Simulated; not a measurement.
# BP (F-43m): Zr_B, q = 0

One charge state (0) of a substitutional impurity in BP (F-43m), run in a cell of 54 host atoms with 1 B taken out and 1 Zr put in.

Program: an electronic-structure code. Level of theory: plane-wave PAW DFT, r2SCAN; relaxation and single points of a defect supercell. Results are calculated unless marked as measured.

## (1) Starting point

The cell holds 54 atoms: 26 B, 27 P and 1 Zr. Cell: a = 9.623 Å, b = 9.623 Å, c = 9.623 Å, α = 60.0°, β = 60.0°, γ = 60.0°. It derives from BP (space group F-43m). Nearest the centre at fractional (0.667, 0.333, 0.667): Zr47 at 0.00 Å, P22 at 1.96 Å, P40 at 1.96 Å, P24 at 1.96 Å, P28 at 1.96 Å, B41 at 3.21 Å, B35 at 3.21 Å, B29 at 3.21 Å.

The host's dielectric constants go in as inputs: 9.31 for the electrons alone, 9.42 with the ions, computed on the host (DFPT, PBEsol, on the r2SCAN cell), and a cell off the functional's own equilibrium shifts the ionic part.

The cell's shortest repeat is 9.6 Å.

Spin is on, and the cell's moment is fixed at 1 μB.

## (2) Relaxation, r2SCAN

Random displacements of about 0.05 Å break the site symmetry at the start, so that the relaxation can reach a distorted minimum if there is one. Forces are taken on a 2×2×2 shifted mesh. The electron count is odd, so at least one spin is unpaired; this run locks the moment at 1 μB.

q0_M1.relax/input.yaml reads:

```yaml
crystal:
  lattice:
    - [0.0, 6.80455623, 6.80455623]
    - [6.80455623, 0.0, 6.80455623]
    - [6.80455623, 6.80455623, 0.0]
  atoms:
    - { symbol: B, position: [0.0, 0.0, 0.0] }
    - { symbol: P, position: [0.25, 0.25, 0.25] }
    - { symbol: B, position: [0.0, 0.0, 0.33333333] }
    - { symbol: P, position: [0.25, 0.25, 0.58333333] }
    - { symbol: B, position: [0.0, 0.0, 0.66666667] }
    - { symbol: P, position: [0.25, 0.25, 0.91666667] }
    - { symbol: B, position: [0.0, 0.33333333, 0.0] }
    - { symbol: P, position: [0.25, 0.58333333, 0.25] }
    - { symbol: B, position: [0.0, 0.33333333, 0.33333333] }
    - { symbol: P, position: [0.25, 0.58333333, 0.58333333] }
    - { symbol: B, position: [0.0, 0.33333333, 0.66666667] }
    - { symbol: P, position: [0.25, 0.58333333, 0.91666667] }
    - { symbol: B, position: [0.0, 0.66666667, 0.0] }
    - { symbol: P, position: [0.25, 0.91666667, 0.25] }
    - { symbol: B, position: [0.0, 0.66666667, 0.33333333] }
    - { symbol: P, position: [0.25, 0.91666667, 0.58333333] }
    - { symbol: B, position: [0.0, 0.66666667, 0.66666667] }
    - { symbol: P, position: [0.25, 0.91666667, 0.91666667] }
    - { symbol: B, position: [0.33333333, 0.0, 0.0] }
    - { symbol: P, position: [0.58333333, 0.25, 0.25] }
    - { symbol: B, position: [0.33333333, 0.0, 0.33333333] }
    - { symbol: P, position: [0.58333333, 0.25, 0.58333333] }
    - { symbol: B, position: [0.33333333, 0.0, 0.66666667] }
    - { symbol: P, position: [0.58333333, 0.25, 0.91666667] }
    - { symbol: B, position: [0.33333333, 0.33333333, 0.0] }
    - { symbol: P, position: [0.58333333, 0.58333333, 0.25] }
    - { symbol: B, position: [0.33333333, 0.33333333, 0.33333333] }
    - { symbol: P, position: [0.58333333, 0.58333333, 0.58333333] }
    - { symbol: B, position: [0.33333333, 0.33333333, 0.66666667] }
    - { symbol: P, position: [0.58333333, 0.58333333, 0.91666667] }
    - { symbol: B, position: [0.33333333, 0.66666667, 0.0] }
    - { symbol: P, position: [0.58333333, 0.91666667, 0.25] }
    - { symbol: B, position: [0.33333333, 0.66666667, 0.33333333] }
    - { symbol: P, position: [0.58333333, 0.91666667, 0.58333333] }
    - { symbol: B, position: [0.33333333, 0.66666667, 0.66666667] }
    - { symbol: P, position: [0.58333333, 0.91666667, 0.91666667] }
    - { symbol: B, position: [0.66666667, 0.0, 0.0] }
    - { symbol: P, position: [0.91666667, 0.25, 0.25] }
    - { symbol: B, position: [0.66666667, 0.0, 0.33333333] }
    - { symbol: P, position: [0.91666667, 0.25, 0.58333333] }
    - { symbol: B, position: [0.66666667, 0.0, 0.66666667] }
    - { symbol: P, position: [0.91666667, 0.25, 0.91666667] }
    - { symbol: B, position: [0.66666667, 0.33333333, 0.0] }
    - { symbol: P, position: [0.91666667, 0.58333333, 0.25] }
    - { symbol: B, position: [0.66666667, 0.33333333, 0.33333333] }
    - { symbol: P, position: [0.91666667, 0.58333333, 0.58333333] }
    - { symbol: Zr, position: [0.66666667, 0.33333333, 0.66666667] }
    - { symbol: P, position: [0.91666667, 0.58333333, 0.91666667] }
    - { symbol: B, position: [0.66666667, 0.66666667, 0.0] }
    - { symbol: P, position: [0.91666667, 0.91666667, 0.25] }
    - { symbol: B, position: [0.66666667, 0.66666667, 0.33333333] }
    - { symbol: P, position: [0.91666667, 0.91666667, 0.58333333] }
    - { symbol: B, position: [0.66666667, 0.66666667, 0.66666667] }
    - { symbol: P, position: [0.91666667, 0.91666667, 0.91666667] }
  host:
    repeats: [3, 3, 3]
    atoms:
      - { symbol: B, position: [0.0, 0.0, 0.0] }
      - { symbol: P, position: [0.75, 0.75, 0.75] }
basis:
  ecutwfc: 500
  xc_grid: 2
hamiltonian:
  xc: r2scan
  pseudopotentials: { kind: paw, paw: { folder: soft_1 } }
kpoints:
  mp_grid: { grid: [2, 2, 2], shift: [0.5, 0.5, 0.5] }
magnetization:
  spin_polarized: true
  initial_magnetization: 1
  spin_locking: { lock_magnetization: hard }
scf:
  occupations: { method: fixed }
  max_iter: 80
output:
  forces: true
  charged_corrections:
    epsilon: 9.31
    static_epsilon: 9.42
    defect_position: [0.666667, 0.333333, 0.666667]
relax:
  f_tol: 0.02
  max_steps: 80
  random_displacement: { amplitude: 0.05, seed: 9621 }
checkpoint:
  write: "../q0_M1.relax.run"
  compress: false
  write_wavefunctions: true
  write_every: 100000
```

Command:

```sh
dft run input.yaml --threads 4 --pin off --max-ram 7536MiB --backend cpu --events-out ev --progress --plain --runs-dir out
```

Numbers of over 12 decimals in the logs are rounded to 6 here.

Output:

```text
[... repeated set-up lines and file paths are left out, and long positions are rounded to six places ...]
Warning: This run holds its total moment fixed (magnetization.spin_locking.lock_magnetization: hard) and mixes its density by anderson or broyden (scf.mixing.algorithm, typed or taken by auto). [...]
Engine: dft, aarch64-unknown-linux-gnu
Pseudopotentials: kind: paw
Pseudopotential: B, paw, valence charge 3, recommended cutoff 500 eV (meta_gga), soft_1/B.paw
Pseudopotential: P, paw, valence charge 5, recommended cutoff 500 eV (meta_gga), soft_1/P.paw
Pseudopotential: Zr, paw, valence charge 12, recommended cutoff 500 eV (meta_gga), soft_1/Zr.paw
Functional definition: r2SCAN
  parameter k0 = 0.174
  parameter k1 = 0.065
  parameter a1 = 4.9479
  exchange = r2scan_x(k0 = k0, k1 = k1, a1 = a1)
  correlation = r2scan_c
Crystal: 54 atoms, lattice volume = 630.129 Å³
Basis set: ecut = 500 eV, 16049 PW (Γ), exchange–correlation on 144×144×144 points (8 copies of the dense FFT grid, shifted against one another)
Bands: 167, of which v1, the nominal top of the filled ones, is band 113 counted from 1 (112 counted from 0)
Symmetry: 1 space group operations
k-points: 4 of 8 (time reversal used)
Non-local potential: B, projectors of the file, l = 0: 2, l = 1: 2, l = 2: 1
Non-local potential: P, projectors of the file, l = 0: 2, l = 1: 2, l = 2: 1
Non-local potential: Zr, projectors of the file, l = 0: 3, l = 1: 2, l = 2: 2, l = 3: 1
PAW form: soft (Blöchl's): semilocal exchange-correlation on the pseudo side does not see the compensation charge
PAW frozen core: B, regenerated for the run's functional (the file was generated under x = pbe(κ = 0.804, μ = 0.219515), c = pbe(β = 0.066725))
PAW frozen core: P, regenerated for the run's functional (the file was generated under x = pbe(κ = 0.804, μ = 0.219515), c = pbe(β = 0.066725))
PAW frozen core: Zr, regenerated for the run's functional (the file was generated under x = pbe(κ = 0.804, μ = 0.219515), c = pbe(β = 0.066725))
PAW one-centre angular grid: B, 302 points (default); XC on 223 of its mesh's 2233 points in the sphere
PAW one-centre angular grid: P, 302 points (default); XC on 160 Gauss nodes
PAW one-centre angular grid: Zr, 590 points (default); XC on 160 Gauss nodes
Initial density: superposition of atomic densities (chi_scale 0.1, normalization cell, long waves kept (reshape's long-wave potential 0.12 eV rms))
Starting moments: Σ|m| = 1 μB on 54 of 54 sites
Initial wavefunctions: pseudopotential atomic-orbital guess
Functional: x = r2scan, c = r2scan; τ floored in thin density (d = 2e-4 eV/Å³)
SCF iter   1: F=—  HF=-28794.331199 eV  |F-HF|=—  |Δ(HF+E_count)|=         —  Δρ=4.91e-2 (↑4.91e-2 ↓4.86e-2)  dr2=1.48e2  dr2_τ=2.07e0  dr2_m=5.71e-3  M=1.000 μB ∫|m|=1.000 μB  β_m=1.20  ethr=3.10e-3  ⟨swp⟩=6.0  Hψ=5264  notcnv=0  defer=416
preconditioner: auto → Resta (q_TF=auto, 2.298 Å⁻¹)  ε∞=4.6  [insulator: Δε(μ)=0.145 eV  Ē_g=11.452 eV  n_scr=136 (ndim 8)  ℏωp=21.8 eV  f_vac=0.000  ε∞_Penn≈4.6]
spin=Collinear: Resta preconditioning applied to the charge; magnetization (m = ρ↑ − ρ↓) channel mixes plain (no charge-response kernel on spin).
SCF iter   2: F=—  HF=-28774.230737 eV  |F-HF|=—  |Δ(HF+E_count)|=    2.01e1  Δρ=3.07e-2 (↑3.05e-2 ↓3.07e-2)  dr2=2.58e1  dr2_τ=4.21e-1  dr2_m=4.96e-2  M=1.000 μB ∫|m|=1.104 μB  β_m=1.20  ethr=3.10e-3  ⟨swp⟩=5.0  Hψ=2578  notcnv=0  defer=417  κ⁻¹=1.0e0(r=1)
SCF iter   3: F=—  HF=-28772.227483 eV  |F-HF|=—  |Δ(HF+E_count)|=    2.00e0  Δρ=1.96e-2 (↑1.95e-2 ↓1.96e-2)  dr2=9.46e0  dr2_τ=3.39e-2  dr2_m=5.66e-3  M=1.000 μB ∫|m|=1.108 μB  β_m=1.20  ethr=3.10e-3  ⟨swp⟩=3.8  Hψ=2144  notcnv=0  defer=415  κ⁻¹=4.1e-2(r=2)
SCF iter   4: F=—  HF=-28771.117484 eV  |F-HF|=—  |Δ(HF+E_count)|=    1.11e0  Δρ=6.94e-3 (↑6.94e-3 ↓6.94e-3)  dr2=1.24e0  dr2_τ=4.43e-3  dr2_m=3.63e-3  M=1.000 μB ∫|m|=1.160 μB  β_m=1.20  ethr=3.10e-3  ⟨swp⟩=3.6  Hψ=2172  notcnv=0  defer=418  κ⁻¹=6.6e-3(r=3)
SCF iter   5: F=—  HF=-28771.084568 eV  |F-HF|=—  |Δ(HF+E_count)|=   3.29e-2  Δρ=3.05e-3 (↑3.04e-3 ↓3.05e-3)  dr2=2.71e-1  dr2_τ=9.96e-4  dr2_m=3.93e-4  M=1.000 μB ∫|m|=1.091 μB  β_m=1.20  ethr=5.50e-4  ⟨swp⟩=3.0  Hψ=1644  notcnv=0  defer=419  κ⁻¹=1.0e-3(r=4)
SCF iter   6: F=—  HF=-28771.083802 eV  |F-HF|=—  |Δ(HF+E_count)|=   7.66e-4  Δρ=1.09e-3 (↑1.09e-3 ↓9.66e-4)  dr2=3.01e-2  dr2_τ=3.21e-4  dr2_m=2.26e-4  M=1.000 μB ∫|m|=1.084 μB  β_m=1.20  ethr=1.21e-4  ⟨swp⟩=3.5  Hψ=2063  notcnv=0  defer=420  κ⁻¹=1.6e-4(r=5)
SCF iter   7: F=—  HF=-28771.086326 eV  |F-HF|=—  |Δ(HF+E_count)|=   2.52e-3  Δρ=6.02e-4 (↑5.50e-4 ↓6.02e-4)  dr2=5.57e-3  dr2_τ=1.19e-4  dr2_m=8.61e-5  M=1.000 μB ∫|m|=1.094 μB  β_m=1.20  ethr=1.34e-5  ⟨swp⟩=2.9  Hψ=1922  notcnv=0  defer=420  κ⁻¹=3.5e-5(r=6)
SCF iter   8: F=—  HF=-28771.087708 eV  |F-HF|=—  |Δ(HF+E_count)|=   1.38e-3  Δρ=3.25e-4 (↑3.12e-4 ↓3.25e-4)  dr2=1.34e-3  dr2_τ=3.33e-5  dr2_m=4.41e-6  M=1.000 μB ∫|m|=1.093 μB  β_m=1.20  ethr=2.47e-6  ⟨swp⟩=2.5  Hψ=2210  notcnv=0  defer=420  κ⁻¹=5.2e-6(r=7)
SCF iter   9: F=—  HF=-28771.088419 eV  |F-HF|=—  |Δ(HF+E_count)|=   7.11e-4  Δρ=1.14e-4 (↑1.14e-4 ↓1.04e-4)  dr2=1.50e-4  dr2_τ=3.47e-6  dr2_m=7.74e-6  M=1.000 μB ∫|m|=1.089 μB  β_m=1.20  ethr=5.94e-7  ⟨swp⟩=2.5  Hψ=1846  notcnv=0  defer=420  κ⁻¹=1.1e-6(r=8)
SCF iter  10: F=—  HF=-28771.088539 eV  |F-HF|=—  |Δ(HF+E_count)|=   1.20e-4  Δρ=6.26e-5 (↑6.26e-5 ↓4.02e-5)  dr2=5.19e-5  dr2_τ=2.49e-7  dr2_m=1.60e-6  M=1.000 μB ∫|m|=1.091 μB  β_m=1.20  ethr=6.65e-8  ⟨swp⟩=2.5  Hψ=1849  notcnv=0  defer=420  κ⁻¹=8.5e-7(r=8)
SCF iter  11: F=—  HF=-28771.088541 eV  |F-HF|=—  |Δ(HF+E_count)|=   2.36e-6  Δρ=4.73e-5 (↑4.73e-5 ↓3.47e-5)  dr2=3.33e-5  dr2_τ=1.20e-7  dr2_m=4.36e-7  M=1.000 μB ∫|m|=1.091 μB  β_m=1.20  ethr=2.31e-8  ⟨swp⟩=2.0  Hψ=1846  notcnv=0  defer=420  κ⁻¹=5.6e-7(r=8)
SCF iter  12: F=—  HF=-28771.088538 eV  |F-HF|=—  |Δ(HF+E_count)|=   3.33e-6  Δρ=2.36e-5 (↑1.78e-5 ↓2.36e-5)  dr2=8.01e-6  dr2_τ=6.93e-8  dr2_m=1.34e-7  M=1.000 μB ∫|m|=1.091 μB  β_m=1.20  ethr=4.44e-9  ⟨swp⟩=3.0  Hψ=4404  notcnv=0  κ⁻¹=2.2e-6(r=8)
SCF iter  13: F=—  HF=-28771.088541 eV  |F-HF|=—  |Δ(HF+E_count)|=   2.72e-6  Δρ=1.02e-5 (↑1.02e-5 ↓7.76e-6)  dr2=8.57e-7  dr2_τ=2.95e-8  dr2_m=2.61e-7  M=1.000 μB ∫|m|=1.091 μB  β_m=1.20  ethr=3.56e-9  ⟨swp⟩=4.1  Hψ=3246  notcnv=0  κ⁻¹=2.5e-6(r=8)
SCF iter  14: F=—  HF=-28771.088542 eV  |F-HF|=—  |Δ(HF+E_count)|=   1.26e-6  Δρ=7.55e-6 (↑7.55e-6 ↓4.07e-6)  dr2=5.23e-7  dr2_τ=9.58e-9  dr2_m=9.25e-8  M=1.000 μB ∫|m|=1.091 μB  β_m=1.20  ethr=3.81e-10  ⟨swp⟩=4.0  Hψ=3234  notcnv=0  κ⁻¹=6.1e-6(r=8)
[...]
SCF iter   2: F=—  HF=-28783.408845 eV  |F-HF|=—  |Δ(HF+E_count)|=   4.73e-3  Δρ=2.44e-4 (↑2.44e-4 ↓2.43e-4)  dr2=1.44e-3  dr2_τ=7.44e-6  dr2_m=6.75e-7  M=1.000 μB ∫|m|=1.046 μB  β_m=1.20  ethr=1.78e-6  ⟨swp⟩=2.0  Hψ=2316  notcnv=0  defer=420  κ⁻¹=1.0e0(r=1)
SCF iter   3: F=—  HF=-28783.408704 eV  |F-HF|=—  |Δ(HF+E_count)|=   1.42e-4  Δρ=1.38e-4 (↑1.37e-4 ↓1.38e-4)  dr2=3.20e-4  dr2_τ=1.52e-6  dr2_m=2.15e-7  M=1.000 μB ∫|m|=1.046 μB  β_m=1.20  ethr=6.41e-7  ⟨swp⟩=2.0  Hψ=1854  notcnv=0  defer=420  κ⁻¹=1.1e-1(r=2)
SCF iter   4: F=—  HF=-28783.408683 eV  |F-HF|=—  |Δ(HF+E_count)|=   2.08e-5  Δρ=6.10e-5 (↑6.10e-5 ↓6.08e-5)  dr2=5.66e-5  dr2_τ=3.11e-7  dr2_m=3.72e-8  M=1.000 μB ∫|m|=1.046 μB  β_m=1.20  ethr=1.42e-7  ⟨swp⟩=2.0  Hψ=1854  notcnv=0  defer=420  κ⁻¹=5.8e-3(r=3)
SCF iter   5: F=—  HF=-28783.408475 eV  |F-HF|=—  |Δ(HF+E_count)|=   2.08e-4  Δρ=1.80e-5 (↑1.80e-5 ↓1.76e-5)  dr2=6.31e-6  dr2_τ=3.20e-8  dr2_m=5.07e-8  M=1.000 μB ∫|m|=1.046 μB  β_m=1.20  ethr=2.52e-8  ⟨swp⟩=2.1  Hψ=1863  notcnv=0  defer=420  κ⁻¹=2.9e-4(r=4)
SCF iter   6: F=—  HF=-28783.408476 eV  |F-HF|=—  |Δ(HF+E_count)|=   1.08e-6  Δρ=7.66e-6 (↑7.52e-6 ↓7.66e-6)  dr2=1.03e-6  dr2_τ=8.88e-9  dr2_m=2.07e-8  M=1.000 μB ∫|m|=1.046 μB  β_m=1.20  ethr=2.81e-9  ⟨swp⟩=2.8  Hψ=1869  notcnv=0  defer=420  κ⁻¹=1.2e-4(r=5)
SCF iter   7: F=—  HF=-28783.408477 eV  |F-HF|=—  |Δ(HF+E_count)|=   4.12e-7  Δρ=3.33e-6 (↑3.33e-6 ↓3.33e-6)  dr2=1.97e-7  dr2_τ=1.86e-9  dr2_m=3.70e-9  M=1.000 μB ∫|m|=1.046 μB  β_m=1.20  ethr=4.58e-10  ⟨swp⟩=2.0  Hψ=1862  notcnv=0  defer=420  κ⁻¹=2.6e-5(r=6)
SCF iter   8: F=—  HF=-28783.408477 eV  |F-HF|=—  |Δ(HF+E_count)|=   6.33e-8  Δρ=1.95e-6 (↑1.93e-6 ↓1.95e-6)  dr2=6.34e-8  dr2_τ=5.96e-10  dr2_m=5.63e-10  M=1.000 μB ∫|m|=1.046 μB  β_m=1.20  ethr=4.44e-11  ⟨swp⟩=4.8  Hψ=3591  notcnv=0  κ⁻¹=7.2e-6(r=7)
SCF iter   9: F=—  HF=-28783.408477 eV  |F-HF|=—  |Δ(HF+E_count)|=   3.52e-8  Δρ=6.65e-7 (↑6.65e-7 ↓6.03e-7)  dr2=8.07e-9  dr2_τ=1.24e-10  dr2_m=5.05e-10  M=1.000 μB ∫|m|=1.046 μB  β_m=1.20  ethr=2.82e-11  ⟨swp⟩=4.0  Hψ=3215  notcnv=0  κ⁻¹=1.3e-6(r=8)
SCF iter  10: F=-28783.408477 eV  HF=-28783.408477 eV  |F-HF|=1.78e-10  |Δ(HF+E_count)|=  4.77e-10  Δρ=3.39e-7 (↑3.39e-7 ↓3.36e-7)  dr2=2.22e-9  dr2_τ=1.88e-11  dr2_m=2.10e-11  M=1.000 μB ∫|m|=1.046 μB  ethr=3.59e-12  ⟨swp⟩=3.0  Hψ=3164  notcnv=0
SCF 25 converged in 10 iterations: F = -28783.408477 eV  dr2 = 2.22e-9
relax step  25: F+E_penalty+E_count = -28783.40847670 eV  Δ(F+E_penalty+E_count) = -1.791e-3 eV  max|allowed force component| = 1.661e-2 eV/Å  Δτ_max = 0.0145 Å  (10 SCF iters, accepted)
NSCF: frozen V_eff on 4 k-points
the band table was solved once a step of the walk had ended and its energy, with any forces and stress, was formed, with the checks that follow a solve (7928 applications of the Hamiltonian). They found nothing against the state; [...]
iter 1 solved again at ethr=1.00e-12 eV; its pass at ethr=3.10e-3 eV (dr2=2.22e-9 eV) is discarded
SCF iter   1: F=—  HF=-28783.408477 eV  |F-HF|=—  |Δ(HF+E_count)|=         —  Δρ=3.39e-7 (↑3.39e-7 ↓3.36e-7)  dr2=2.22e-9  dr2_τ=1.88e-11  dr2_m=2.11e-11  M=1.000 μB ∫|m|=1.046 μB  β_m=1.20  ethr=1.00e-12  ⟨swp⟩=2.6  Hψ=4670  notcnv=0
SCF iter   2: F=-28783.408477 eV  HF=-28783.408477 eV  |F-HF|=4.00e-10  |Δ(HF+E_count)|=  1.53e-10  Δρ=2.49e-7 (↑2.49e-7 ↓2.49e-7)  dr2=1.19e-9  dr2_τ=9.60e-12  dr2_m=1.51e-12  M=1.000 μB ∫|m|=1.046 μB  ethr=1.00e-12  ⟨swp⟩=2.0  Hψ=2262  notcnv=0
SCF 26 converged in 2 iterations: F = -28783.408477 eV  dr2 = 1.19e-9
NSCF: frozen V_eff on 4 k-points
the band table was solved once a step of the walk had ended and its energy, with any forces and stress, was formed, with the checks that follow a solve (4908 applications of the Hamiltonian). They found nothing against the state; [...]
SCF converged after 2 iterations
Stability not checked: this state was not tested for a lower state beside it, because the mixer in use, unlike msr1, does not test its closes by its own steps (another_mixer; see scf.mixing.algorithm and scf.lower_state_search)
Magnetization: 1.0000 μB (113.0000 up, 112.0000 down)
Absolute magnetization: 1.0482 μB (∫|ρ↑−ρ↓|, with the PAW one-centre terms)
Spin contamination: 0.0019 ħ² per cell (⟨S²⟩ above its minimum at these occupations)
Per-site moments (μB) at R_I (Å): [(0.0033348, 0.808206), (0.0036117, 0.795468), (0.00314541, 0.802375), [... 51 left out ...]
Free energy (F): -28783.408477 eV
Harris-Foulkes:  -28783.408477 eV  (|F-HF|=4.00e-10)
Internal energy: -28783.408477 eV  (E = F + TS)
E sigma→0 (E₀):  -28783.408477 eV
Fermi energy:    11.272967 (↑ 11.293930, ↓ 9.657824) eV
--- Per-component energies (eV) ---
  E_band       = 442.635682
  E_kinetic    = 3559.030769
  E_local      = -2517.707752  (includes V_loc(G=0)·N_el)
  E_nonlocal   = 1122.276568
  E_hartree    = 812.931092
  E_xc         = -2868.155033
  E_vxc        = -3118.786704  (∫ρ·V_xc dr)
  E_paw        = -20336.115630  (= ΣΔE_a)
  E_vpaw       = -372.303158  (= ΣTr[D̂ρ^β])
  E_aug_tail   = -0.000003  (compensation charges beyond the density's cutoff)
  E_vtau       = 144.263583  (kinetic-family band-sum trace: ∫τ·v_τ [+ j·A + Jᵃ·Aᵃ] dr)
  E_ewald      = -8552.571508
  E_core_change = -3.096980  (= ΣΔE_core)
  E_smearing   = -0.000000  (= −TS)
  E_closure    = 0.000000  (closes the sum)
  Σ components = -28783.408477   (vs F -28783.408477, Δ=0.00e0)
--- Forces (eV/Å), atoms counted from 1 ---
  atom   1  B      0.00002607     0.00292513    -0.00536877
  atom   2  P     -0.00207580    -0.00741981     0.00472142
  [... 19 atoms left out ...]
  atom  22  P      0.00362220    -0.00415289     0.01195137
  [... 1 atom left out ...]
  atom  24  P      0.00739577     0.00835728    -0.00790732
  atom  25  B      0.00288642     0.00465695    -0.01087685
  [... 2 atoms left out ...]
  atom  28  P      0.00058952    -0.00344992     0.01397760
  atom  29  B      0.00525482     0.00039771    -0.00073519
  [... 5 atoms left out ...]
  atom  35  B      0.00725009    -0.00321442    -0.00670238
  [... 4 atoms left out ...]
  atom  40  P      0.00381734     0.00140171     0.01542468
  atom  41  B     -0.00300940     0.00924847    -0.00146275
  [... 3 atoms left out ...]
  atom  45  B     -0.00145498     0.00205449     0.00872718
  [... 1 atom left out ...]
  atom  47  Zr    -0.00192023     0.00099537     0.00207828
  [... 7 atoms left out ...]
  max |Σ_I F_I| component: 2.24e-3 eV/Å
--- Band table (eV; the first three rows and the last of 8) ---
  k-point 0 ↑: bands = ["-39.7687", "-17.5540", "-17.5507", "-17.2950", [... 159 left out ...] "16.1098", "16.2704", "16.3367", "16.6780"]
  k-point 1 ↑: bands = ["-39.7687", "-17.5540", "-17.5507", "-17.2950", [... 159 left out ...] "15.9866", "16.0052", "16.1838", "16.2343"]
  [... further k-points left out ...]
--- Relaxed structure (25 steps of the walk, 22 accepted, 0 SCFs on fresh bases) ---
  F+E_penalty+E_count = -28783.40847670 eV   max|allowed force component| = 1.661e-2 eV/Å
  atoms:
    - { symbol: B, position: [0.000170, -0.001360, 0.002958] }
    - { symbol: P, position: [0.257290, 0.249584, 0.243485] }
    [... 19 atoms left out ...]
    - { symbol: P, position: [0.558897, 0.225212, 0.581763] }
    [... 1 atom left out ...]
    - { symbol: P, position: [0.591700, 0.258110, 0.892635] }
    - { symbol: B, position: [0.340564, 0.333129, -0.006323] }
    [... 2 atoms left out ...]
    - { symbol: P, position: [0.556370, 0.636795, 0.582077] }
    - { symbol: B, position: [0.322288, 0.333132, 0.672584] }
    [... 5 atoms left out ...]
    - { symbol: B, position: [0.321147, 0.672530, 0.673461] }
    [... 4 atoms left out ...]
    - { symbol: P, position: [0.970417, 0.222754, 0.582010] }
    - { symbol: B, position: [0.666751, -0.011350, 0.672592] }
    [... 3 atoms left out ...]
    - { symbol: B, position: [0.661943, 0.328351, 0.332019] }
    [... 1 atom left out ...]
    - { symbol: Zr, position: [0.711232, 0.377661, 0.536856] }
    [... 7 atoms left out ...]
```

The job ended after 28 min (4 threads of Arm Neoverse V1, shared host; peak memory 3.7 GiB).

[end of part 1 of 2]

[Logs are printed without paths, hosts, clocks, repeated set-up lines and the standing remarks that a program may print on its own settings, such as how far it seeks lower states.]

[Hosts, paths, dates, database ids (printed as entryN), source tags and the programs' standing remarks are cut or masked in the printed files.]

[A defect's name tells the site on which it was built; relaxed atoms can leave that site.]

[For some hosts the program warned that the k-mesh of the response run may be too coarse for force constants and the static dielectric constant; such warnings are not shown here.]
